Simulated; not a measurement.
# The substitutional impurity Rb_B in BP (F-43m) at charge +1, part 2 of 2

One charge state (+1) of a substitutional impurity in BP (F-43m), run in a cell of 54 host atoms with 1 B taken out and 1 Rb put in.

Plane-wave PAW DFT, r2SCAN; relaxation and single points of a defect supercell at fixed charge in a uniform background.

So far: The structure; Relaxation, r2SCAN.

**3. Levels and charges at this geometry**

Level of this step: plane-wave PAW DFT, r2SCAN; single point of a charged defect supercell on the structure relaxed with r2SCAN; PAW set soft_1.

This run also reports how far each state near the gap is spread, and the spin density at the nuclei.

The input, qp1_M3.point/input.yaml:

```yaml
crystal:
  checkpoint: "../qp1_M3.relax.run"
  host: checkpoint
total_charge: 1
basis:
  ecutwfc: 500
  xc_grid: 2
hamiltonian:
  xc: r2scan
  pseudopotentials: { kind: paw, paw: { folder: soft_1 } }
kpoints:
  mp_grid: { grid: [2, 2, 2], shift: [0.5, 0.5, 0.5] }
magnetization:
  spin_polarized: true
  initial_magnetization: 3
  spin_locking: { lock_magnetization: hard }
scf:
  occupations: { method: fixed }
  max_iter: 60
output:
  forces: true
  eigenvalues: true
  charged_corrections:
    epsilon: 9.31
    static_epsilon: 9.42
    defect_position: [0.666667, 0.333333, 0.666667]
  eigenstates: { localisation: true }
  populations: true
  efg: {}
checkpoint:
  read: "../qp1_M3.relax.run"
  write: "../qp1_M3.point.run"
  compress: false
  write_wavefunctions: false
  write_every: 100000
```

Run with:

```console
$ dft run input.yaml --threads 4 --pin off --max-ram 7536MiB --backend cpu --events-out ev --progress --plain --runs-dir out
```

Numbers of over 12 decimals in the logs are rounded to 6 here.

The program printed:

```text
[...]
crystal.checkpoint: the structure is that of <dir>, a `relax` run, at its step 7: its result, under r2scan at a charge of 1 e; 54 atoms read, 0 with a starting moment; crystal.structure_sha256 for this input is
Rb: output.efg is read without spin–orbit coupling, which moves field gradients at and beside such atoms by some per cent and up to a factor of two; PAW files take it under magnetization.noncollinear and magnetization.spin_orbit
[...]
Crystal: 54 atoms, lattice volume = 630.129 Å³
Basis set: ecut = 500 eV, 16049 PW (Γ), exchange–correlation on 144×144×144 points (8 copies of the dense FFT grid, shifted against one another)
Bands: 166, of which v1, the nominal top of the filled ones, is band 111 counted from 1 (110 counted from 0)
Symmetry: 1 space group operations
[...]
k-points: 4 of 8 (time reversal used)
[...]
Stability of the state it starts from, as read at its close in the collinear treatment: not read, because the mixer in use, unlike msr1, does not test its closes by its own steps (another_mixer); its run was given moments
Starting moments: Σ|m| = 3 μB on 54 of 54 sites; this step starts from the density that it was given
[...]
SCF iter   1: F=—  HF=-27871.631182 eV  |F-HF|=—  |Δ(HF+E_count)|=         —  Δρ=8.52e-7 (↑8.43e-7 ↓8.52e-7)  dr2=1.13e-8  dr2_τ=1.03e-10  dr2_m=2.02e-11  M=3.000 μB ∫|m|=3.167 μB  β_m=1.20  ethr=1.62e-11  ⟨swp⟩=3.5  Hψ=3123  notcnv=0
[...]
SCF iter   2: F=-27871.631182 eV  HF=-27871.631182 eV  |F-HF|=3.26e-9  |Δ(HF+E_count)|=   2.72e-9  Δρ=6.41e-7 (↑6.40e-7 ↓6.41e-7)  dr2=6.50e-9  dr2_τ=5.93e-11  dr2_m=2.84e-12  M=3.000 μB ∫|m|=3.167 μB  ethr=5.13e-12  ⟨swp⟩=2.4  Hψ=2247  notcnv=0
SCF 1 converged in 2 iterations: F = -27871.631182 eV  dr2 = 6.50e-9
[...]
this state was not tested for a lower state beside it, because the mixer in use, unlike msr1, does not test its closes by its own steps (another_mixer; see scf.mixing.algorithm and scf.lower_state_search)
SCF converged after 2 iterations
Magnetization: 3.0000 μB (112.0000 up, 109.0000 down)
Absolute magnetization: 3.1716 μB (∫|ρ↑−ρ↓|, with the PAW one-centre terms)
[...]
Per-site moments (μB) at R_I (Å): [(0.00161869, 0.807440), (0.022029, 0.805723), (0.00205646, 0.807536), [... 51 left out ...]
Free energy (F): -27871.631182 eV
[...]
Internal energy: -27871.631182 eV  (E = F + TS)
E sigma→0 (E₀):  -27871.631182 eV
Fermi energy:    10.187827 (↑ 10.187827, ↓ 9.365020) eV
[...]
--- Forces (eV/Å), atoms counted from 1 ---
  atom   1  B      0.00288453     0.00088294    -0.00005979
  atom   2  P     -0.00439049     0.00074419    -0.00270462
  [... 2 atoms left out ...]
  atom   5  B     -0.00103969     0.00209657    -0.00364742
  [... 3 atoms left out ...]
  atom   9  B     -0.00030189    -0.00180006     0.00049146
  [... 1 atom left out ...]
  atom  11  B      0.00549548     0.00446167     0.00477404
  [... 10 atoms left out ...]
  atom  22  P     -0.01020117    -0.01083362    -0.00855935
  [... 1 atom left out ...]
  atom  24  P     -0.00234900    -0.00349316     0.00102164
  [... 3 atoms left out ...]
  atom  28  P     -0.00121458    -0.00170057    -0.00179382
  [... 8 atoms left out ...]
  atom  37  B     -0.00156585    -0.00090427    -0.00123012
  [... 2 atoms left out ...]
  atom  40  P      0.00513042    -0.00730020    -0.00345951
  [... 2 atoms left out ...]
  atom  43  B      0.00396275     0.00613429     0.00403777
  [... 3 atoms left out ...]
  atom  47  Rb     0.00906347     0.01510631     0.00533976
  [... 7 atoms left out ...]
  max |Σ_I F_I| component: 7.62e-4 eV/Å
--- PAW observables at the nuclei: V_zz in 10²¹ V/m², potentials from the cell's mean, atoms counted from 1 ---
  [... 8 lines on atoms farther from the defect left out ...]
  atom   5  B  V_zz =    +0.189112   η = 0.2961   by run symmetry: allowed
            electrostatic potential = -326.358640 V   contact ρ = 485.137338 e/Å³   contact ρ_s (e/Å³): all electrons +0.212779, valence +0.228181
  [... 6 lines on atoms farther from the defect left out ...]
  atom   9  B  V_zz =    +0.190441   η = 0.2604   by run symmetry: allowed
[...]
atom  11  B  V_zz =    +0.218536   η = 0.3340   by run symmetry: allowed
[...]
atom  22  P  V_zz =    +0.009293   η = 0.4763   by run symmetry: allowed
[...]
atom  24  P  V_zz =    -0.201280   η = 0.9555   by run symmetry: allowed
[...]
atom  28  P  V_zz =    -0.218422   η = 0.8492   by run symmetry: allowed
[...]
atom  37  B  V_zz =    +0.188755   η = 0.2888   by run symmetry: allowed
[...]
atom  40  P  V_zz =    -0.214384   η = 0.8774   by run symmetry: allowed
[...]
atom  43  B  V_zz =    +0.217555   η = 0.3377   by run symmetry: allowed
[...]
atom  47  Rb V_zz =    +0.379197   η = 0.0128   by run symmetry: allowed
[...]
--- Charged-cell corrections in eV (Makov–Payne, q = +1.000 e, ε = 9.310 of the electrons, 9.420 with the ions) ---
[...]
E_corr1          = +0.260537  (monopole, q²α_M/2εL)
  F Makov-Payne    = n/a  (the rows are of the electrons' constant alone; dft place-levels tells what screens the charge)
[...]
--- Band table (eV; the first three rows and the last of 8) ---
[...]
[... further k-points left out ...]
--- Löwdin populations: 54 sites ---
  site symbol       q [e]    m [muB]
     0      B      3.6333     0.0049
     1      P      4.2295     0.0032
  [... 2 atoms left out ...]
     4      B      3.6688     0.0701
  [... 3 atoms left out ...]
     8      B      3.6690     0.0692
  [... 1 atom left out ...]
    10      B      3.6693     0.0692
  [... 10 atoms left out ...]
    21      P      4.4957     0.4054
  [... 1 atom left out ...]
    23      P      4.4957     0.4120
  [... 3 atoms left out ...]
    27      P      4.4951     0.4096
  [... 8 atoms left out ...]
    36      B      3.6685     0.0686
  [... 2 atoms left out ...]
    39      P      4.4947     0.4093
  [... 2 atoms left out ...]
    42      B      3.6690     0.0681
  [... 3 atoms left out ...]
    46     Rb      8.0677     0.0397
  [... 7 atoms left out ...]
  spilling = 0.009367 (of n_electrons = 221.000000)
```

It took 56 s on 4 threads of Arm Neoverse V1, shared host; peak memory 3 GiB; 3.6 min of CPU time.

From eigenstates.tsv, first k-point; energies on the run's zero. The participation number counts the atoms that a state is spread over, of 54; bands count from 0.

| spin | band | energy (eV) | occupation | participation | largest share on | share |
| --- | --- | --- | --- | --- | --- | --- |
| down | 103 | 8.322 | 1.00 | 30.3 | B51 | 0.05 |
| down | 104 | 8.408 | 1.00 | 43.1 | B43 | 0.05 |
| down | 105 | 8.410 | 1.00 | 43.0 | B11 | 0.04 |
| down | 106 | 8.835 | 1.00 | 15.1 | P24 | 0.13 |
| down | 107 | 8.997 | 1.00 | 46.0 | P48 | 0.03 |
| down | 108 | 8.998 | 1.00 | 46.0 | P48 | 0.03 |
| down | 109 | 10.253 | 0.00 | 12.7 | P22 | 0.24 |
| down | 110 | 10.514 | 0.00 | 20.7 | P40 | 0.14 |
| down | 111 | 10.516 | 0.00 | 20.5 | P24 | 0.16 |
| down | 112 | 11.479 | 0.00 | 49.2 | P40 | 0.04 |
| down | 113 | 11.480 | 0.00 | 49.2 | P28 | 0.03 |
| up | 106 | 8.300 | 1.00 | 44.5 | B29 | 0.03 |
| up | 107 | 8.871 | 1.00 | 43.5 | P24 | 0.05 |
| up | 108 | 8.873 | 1.00 | 43.5 | P40 | 0.04 |
| up | 109 | 9.533 | 1.00 | 12.5 | P22 | 0.24 |
| up | 110 | 9.865 | 1.00 | 22.0 | P40 | 0.12 |
| up | 111 | 9.867 | 1.00 | 21.9 | P24 | 0.15 |
| up | 112 | 11.427 | 0.00 | 49.6 | P40 | 0.03 |
| up | 113 | 11.427 | 0.00 | 49.6 | P28 | 0.03 |
| up | 114 | 11.563 | 0.00 | 49.3 | P22 | 0.03 |
| up | 115 | 11.783 | 0.00 | 44.2 | P46 | 0.03 |
| up | 116 | 11.784 | 0.00 | 44.2 | P30 | 0.03 |

Under r2SCAN at the first k-point of a 2×2×2 shifted mesh, the highest filled state is spin up, spread over 22 of 54 atoms, and the lowest empty one, 0.39 eV above it, is spin down, spread over 13 of 54 atoms.

Valence electrons by atom (Löwdin), nearest atoms first, with the excess over far atoms of the same element, which can also hold differences between inequivalent host sites (the log counts sites from 0):

| atom | distance from the centre (Å) | electrons | excess |
| --- | --- | --- | --- |
| Rb47 | 0.01 | 8.068 | - |
| P22 | 2.64 | 4.496 | 0.240 |
| P24 | 2.64 | 4.496 | 0.240 |
| P40 | 2.64 | 4.495 | 0.239 |
| P28 | 2.65 | 4.495 | 0.240 |
| B11 | 3.23 | 3.669 | 0.039 |
| B5 | 3.23 | 3.669 | 0.039 |
| B9 | 3.23 | 3.669 | 0.039 |

The largest moments in the atoms' spheres: P24 0.13, P28 0.13, P40 0.13, P22 0.12, Rb47 0.06, B35 0.04 μB.

Contact couplings A = (2/3) μ0 ge μB gN μN ρs / (2S h), for each element's most abundant magnetic isotope:

| atom | isotope | distance from the centre (Å) | contact spin density (e/Å³) | A (MHz) |
| --- | --- | --- | --- | --- |
| P40 | 31P | 2.64 | 1.82 | 163.2 |
| P28 | 31P | 2.65 | 1.82 | 163.1 |
| P24 | 31P | 2.64 | 1.80 | 161.1 |
| P22 | 31P | 2.64 | 1.74 | 156.1 |
| P20 | 31P | 4.94 | 0.561 | 50.2 |
| P34 | 31P | 4.94 | 0.559 | 50.0 |
| P4 | 31P | 4.94 | 0.559 | 50.0 |
| P32 | 31P | 4.94 | 0.554 | 49.6 |
| P2 | 31P | 4.94 | 0.554 | 49.6 |
| P16 | 31P | 4.94 | 0.551 | 49.3 |

From the caveats of place-levels on the r2SCAN run of this state at a 2×2×2 shifted mesh, each cut to its opening words:

- charge +1 (3 μB): how wide its charge is, is not read beside other atoms or cores, and a band state would take no correction
- charge +1 (3 μB): its alignment with the host at atomic sites is doubtful: the mean over the far sites moves by -0.1330 eV from their farther parts to their nearer, more than [...]
- charge +1 (3 μB): flagged: stability check not made

**4. Outcome**

```yaml
charge: +1
total_moment: 3.00 μB, locked in the input
energy_over_the_lowest_state_of_this_charge_uncorrected: 0.19 eV
energy_gained_in_the_first_finished_relaxation_of_this_state_as_set_up: 16.75 eV, from the randomly displaced start
largest_displacement_from_the_ideal_sites: 0.69 Å
neighbours_of_rb47: P 2.64, P 2.64, P 2.65, P 2.65, B 3.23, B 3.23, B 3.23, B 3.23, B 3.23, B 3.24, B 3.24, B 3.24, B 3.24, B 3.24 Å
correction_by_place_levels_image_charge_and_alignment_r2scan: 0.51 eV
move_of_rb47_off_its_site: 0.01 Å
highest_filled_state_at_the_first_k_point: spin up, spread over 22 of 54 atoms
lowest_empty_state_at_the_first_k_point: 0.39 eV above it, spin down, spread over 13 of 54 atoms
largest_contact_hyperfine_coupling: 163 MHz (31P, P40)
```

What this shows: At charge +1 the cell relaxes by 16.75 eV from its start (a figure that depends in part on that start) in its first finished relaxation; after the last one (r2SCAN) atoms stand up to 0.69 Å from the ideal sites; at the first k-point the highest filled state is spread over 22 of 54 atoms and the lowest empty one lies 0.39 eV above it. place-levels (r2SCAN) holds charge +1 at 1 μB (lowest) and 3 μB (0.20 eV over the lowest), and puts (+1/0) at 0.60 eV above the valence top, with a gap of 1.41 eV. Another run of this charge, with another spin or start, lies 0.19 eV lower under r2SCAN at a 2×2×2 shifted mesh, a margin that sampling or further relaxation can turn. The energy fell by 16.752 eV from the randomly displaced start; against the sites as typed, P40 ends farthest off, by 0.69 Å, once the mean shift is taken out. What this leaves open: r2SCAN makes the gap too small and tends to spread out bound carriers.

[Logs are printed without paths, hosts, clocks, repeated set-up lines and the standing remarks that a program may print on its own settings, such as how far it seeks lower states.]

[Hosts, paths, dates, database ids (printed as entryN), source tags and the programs' standing remarks are cut or masked in the printed files.]

[A defect's name tells the site on which it was built; relaxed atoms can leave that site.]

[For some hosts the program warned that the k-mesh of the response run may be too coarse for force constants and the static dielectric constant; such warnings are not shown here.]
